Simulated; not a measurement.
# WO3 (P6/mmm): the dielectric response by several routes, part 2 of 2

How strongly does WO3 (P6/mmm) screen? Routes: perturbation theory, a sum over states and the RPA step of G0W0.

Linear response on LDA, plane waves, PAW. Known limits of the many-body steps: not at the basis limit; no spin-orbit coupling; coarse k mesh.

So far. Step 2 (Response to a homogeneous field): One over ε∞ averages 0.13, well under the quarter of exact exchange in PBE0, which by this rule of thumb may open the gap too far. Step 3 (Independent-particle spectrum): The sum gives ε∞ = 7.75 and 9.87 without local fields.

### 3. Independent-particle spectrum (continued)

Level of this step: independent-particle optics on LDA, plane waves, PAW.

Independent particles, no local fields, Gaussian width 0.2 eV. Table of ε₁ by photon energy:

| photon energy (eV) | xx=yy | zz |
| --- | --- | --- |
| 0.0 | 7.72 | 9.84 |
| 0.5 | 7.86 | 10.2 |
| 1.0 | 8.40 | 12.1 |
| 1.5 | 10.2 | 17.5 |
| 2.0 | 9.83 | 6.71 |
| 2.5 | 8.50 | 4.26 |
| 3.0 | 10.1 | 3.60 |
| 3.5 | 12.5 | 3.06 |
| 4.0 | 2.37 | 2.27 |
| 4.5 | -3.77 | 1.51 |
| 5.0 | -3.70 | 0.195 |
| 5.5 | -2.24 | -1.84 |
| 6.0 | -0.782 | -0.355 |
| 6.5 | 0.519 | 1.73 |
| 7.0 | 1.13 | 3.99 |
| 7.5 | 0.680 | 3.27 |
| 8.0 | 1.75 | 2.59 |
| 8.5 | 2.61 | 0.649 |
| 9.0 | 1.98 | 0.149 |
| 9.5 | 2.27 | -0.250 |
| 10.0 | 2.35 | -0.277 |
| 10.5 | 0.722 | 0.146 |
| 11.0 | 0.429 | 0.264 |
| 11.5 | 0.115 | 0.279 |
| 12.0 | 0.296 | 0.494 |
| 12.5 | 0.654 | 0.651 |
| 13.0 | 0.781 | 0.775 |
| 13.5 | 0.896 | 1.12 |
| 14.0 | 0.865 | 1.15 |
| 14.5 | 0.654 | 0.727 |
| 15.0 | 0.604 | 0.786 |
| 15.5 | 0.690 | 0.525 |
| 16.0 | 0.656 | 0.723 |
| 16.5 | 0.695 | 0.851 |
| 17.0 | 0.816 | 0.917 |
| 17.5 | 0.965 | 0.966 |
| 18.0 | 0.980 | 0.940 |
| 18.5 | 1.12 | 0.950 |
| 19.0 | 0.845 | 1.32 |
| 19.5 | 0.661 | 1.14 |
| 20.0 | 0.607 | 0.991 |
| 20.5 | 0.426 | 0.436 |
| 21.0 | 0.0929 | 0.468 |
| 21.5 | 0.315 | 0.183 |
| 22.0 | 0.467 | 0.429 |
| 22.5 | 0.420 | 0.522 |
| 23.0 | 0.397 | 0.602 |
| 23.5 | 0.388 | 0.520 |
| 24.0 | 0.383 | 0.439 |
| 24.5 | 0.495 | 0.483 |
| 25.0 | 0.490 | 0.527 |

### 4. RPA screening from the G0W0 run

Now the one-shot GW correction: screening in the RPA, then the self-energy of the levels asked for.

This step: G0W0 on LDA, plane waves, PAW.

The input, input.yaml:

```yaml
crystal:
  lattice:
    - [7.298, 0.0, 0.0]
    - [-3.649, 6.3202533968, 0.0]
    - [0.0, 0.0, 3.899]
  atoms:
    - { symbol: W, position: [0.5, 0.0, 0.0] }
    - { symbol: W, position: [0.5, 0.5, 0.0] }
    - { symbol: W, position: [0.0, 0.5, 0.0] }
    - { symbol: O, position: [0.5, 0.0, 0.5] }
    - { symbol: O, position: [0.5, 0.5, 0.5] }
    - { symbol: O, position: [0.0, 0.5, 0.5] }
    - { symbol: O, position: [0.212, 0.424, 0.0] }
    - { symbol: O, position: [0.788, 0.212, 0.0] }
    - { symbol: O, position: [0.576, 0.788, 0.0] }
    - { symbol: O, position: [0.788, 0.576, 0.0] }
    - { symbol: O, position: [0.212, 0.788, 0.0] }
    - { symbol: O, position: [0.424, 0.212, 0.0] }
kpoints:
  mp_grid: { grid: [3, 3, 4] }
hamiltonian:
  xc: lda
scf:
  occupations: { method: fixed }
gw:
  n_empty_bands: 986
  ecut_chi: 180.0
  qp_bands: [v4, c4]
  qp_kpoints: band_edges
  screening: { model: contour_deformation }
```

Command:

```sh
$ dft run input.yaml --threads 3 --pin off --max-ram 92160MiB --backend cuda --events-out ev --progress --plain --runs-dir out --devices 1 --max-vram 13GiB
```

Numbers of over 12 decimals in the logs are rounded to 6 here.

What it wrote:

```text
GPUs: using 1 of 1 available (devices: 1).
[...]
GPU FFT provider: cuFFT
GPU libraries: cuBLAS 13.8.2, cuFFT 12.4.0, cuSOLVER 12.3.4
Crystal: 12 atoms, lattice volume = 179.842 Å³
Basis set: ecut = 420 eV, 3493 PW (Γ)
Bands: 60, of which v1, the nominal top of the filled ones, is band 48 counted from 1 (47 counted from 0)
Symmetry: 24 space group operations
[...]
k-points: 9 of 36
[...]
0    52      6.9968   -17.4359    -4.3115   -22.4590  0.7224     7.7258     7.7084  root
[...]
8    49      7.0764   -16.4449    -4.5137   -21.6459  0.7243     7.7804     7.7637  root
     8    50      8.5815   -16.9779    -5.2093   -22.8567  0.6775     9.2727     9.2511  root
     8    51      8.5815   -16.9779    -5.2093   -22.8567  0.6775     9.2727     9.2511  root
     8    52      8.5980   -16.9806    -5.3774   -23.0672  0.6841     9.3317     9.3073  root
[key lines of the parts left out:]
SCF converged after 8 iterations
Free energy (F): -35389.489410 eV
Fermi energy:    4.634056 eV
```

It took 72 s on 1 × NVIDIA H100 80GB HBM3 (shared by 6 runs) with 3 threads of AMD EPYC 7R13 (Zen 3), shared host; peak memory 3.2 GiB; 2 min of CPU time.

Numbers from this step:

```yaml
bands_summed: 1034
rpa_eps_infinity_on_this_mesh_eigenvalues: 8.556, 8.556, 15.86
plane_waves_in_the_screening_matrix: 975
g0w0_gap_on_the_mesh: 1.274 eV
k_of_the_valence_top: 0, 0, -0.5
k_of_the_conduction_bottom: 0, 0, 0
starting_gap_on_the_mesh: 0.4886 eV
least_direct_g0w0_gap_on_the_computed_points: 2.184 eV
```

The gap on the mesh goes from 0.49 eV to 1.27 eV, a correction of +0.79 eV. Between the two edge states, bare exchange in place of the xc potential would open the gap by 9.71 eV, and correlation takes back 8.92 eV.

Mean over the mesh in bins of 0.25 1/Å. Static inverse dielectric function, diagonal against length of q+G:

| length of q+G (Å⁻¹) | static inverse dielectric function, diagonal |
| --- | --- |
| 0.33 | 0.195 |
| 0.53 | 0.247 |
| 0.77 | 0.337 |
| 0.99 | 0.415 |
| 1.24 | 0.501 |
| 1.49 | 0.570 |
| 1.74 | 0.633 |
| 2.00 | 0.686 |
| 2.26 | 0.730 |
| 2.51 | 0.768 |
| 2.76 | 0.799 |
| 2.99 | 0.825 |
| 3.25 | 0.848 |
| 3.50 | 0.866 |
| 3.75 | 0.882 |
| 4.01 | 0.895 |
| 4.25 | 0.907 |
| 4.50 | 0.918 |
| 4.75 | 0.927 |
| 4.99 | 0.936 |
| 5.25 | 0.944 |
| 5.50 | 0.951 |
| 5.75 | 0.958 |
| 6.00 | 0.964 |
| 6.25 | 0.970 |
| 6.50 | 0.974 |
| 6.75 | 0.978 |

### 5. The values together

Times are wall times on 1 × NVIDIA H100 80GB HBM3 (shared by 6 runs) with 3 threads of AMD EPYC 7R13 (Zen 3), shared host, good to a factor of about two.

| method | mesh | ε∞, low | middle | high | mean | time |
| --- | --- | --- | --- | --- | --- | --- |
| perturbation theory (local fields and xc kernel) | 6×6×6 (response on 1600 points) | 7.37 | 7.37 | 9.56 | 8.10 | 2 min |
| sum over states (no local fields) | 6×6×6 | 7.75 | 7.75 | 9.87 | 8.46 | 2.2 min |
| RPA with local fields, on the GW mesh | 3×3×4 | 8.56 | 8.56 | 15.86 | 10.99 | 72 s |

### 6. What came out

```
perturbation theory (local fields and xc kernel) : 7.37, 7.37, 9.56
sum over states (no local fields)                : 7.75, 7.75, 9.87
RPA with local fields, on the GW mesh            : 8.56, 8.56, 15.86
```

In words: Mean Born effective charge: W1 12.26, O4 -4.34, O7 -3.96 e. The most distinct maxima of the ε₂ (xx=yy) lie at 3.8 and 10.2 eV, the highest at 3.8 eV. Distinct peaks of the loss function (xx=yy) stand at 6.3, 12.1, 16.4, 21.4 and 23.9 eV; the one at 23.9 eV is strongest. The sum without local fields gives 8.46 in the mean against 8.10 by perturbation theory; local fields lower ε∞ and the xc kernel gives part of it back, though the sum also carries the error of its own mesh. The RPA values on the 3×3×4 mesh average 1.36 times those of perturbation theory (means 10.99 and 8.10, which can hide unlike anisotropies). Without the xc kernel RPA should lie a little lower; it lies higher here. Perturbation theory sums its response on a denser mesh of its own, so the coarser sum of the GW run is the likely cause. LDA usually puts the gap too low, which tends to raise ε∞. Ions are clamped, so the lattice part of the static constant is not in these numbers.

[Paths, hosts, dates, memory and timing lines, banners, echoed tables and standing remarks are left out of the program output.]

[Logs are printed without paths, hosts, clocks, repeated set-up lines and the standing remarks that a program may print on its own settings, such as how far it seeks lower states.]

[Runs of the session that timed out or met a known fault of the program may be left out.]

[Cells called generated may have been cut or substituted from an entry of the Crystallography Open Database or the Materials Project.]

[Hosts, paths, dates, database ids (printed as entryN), source tags and the programs' standing remarks are cut or masked in the printed files.]
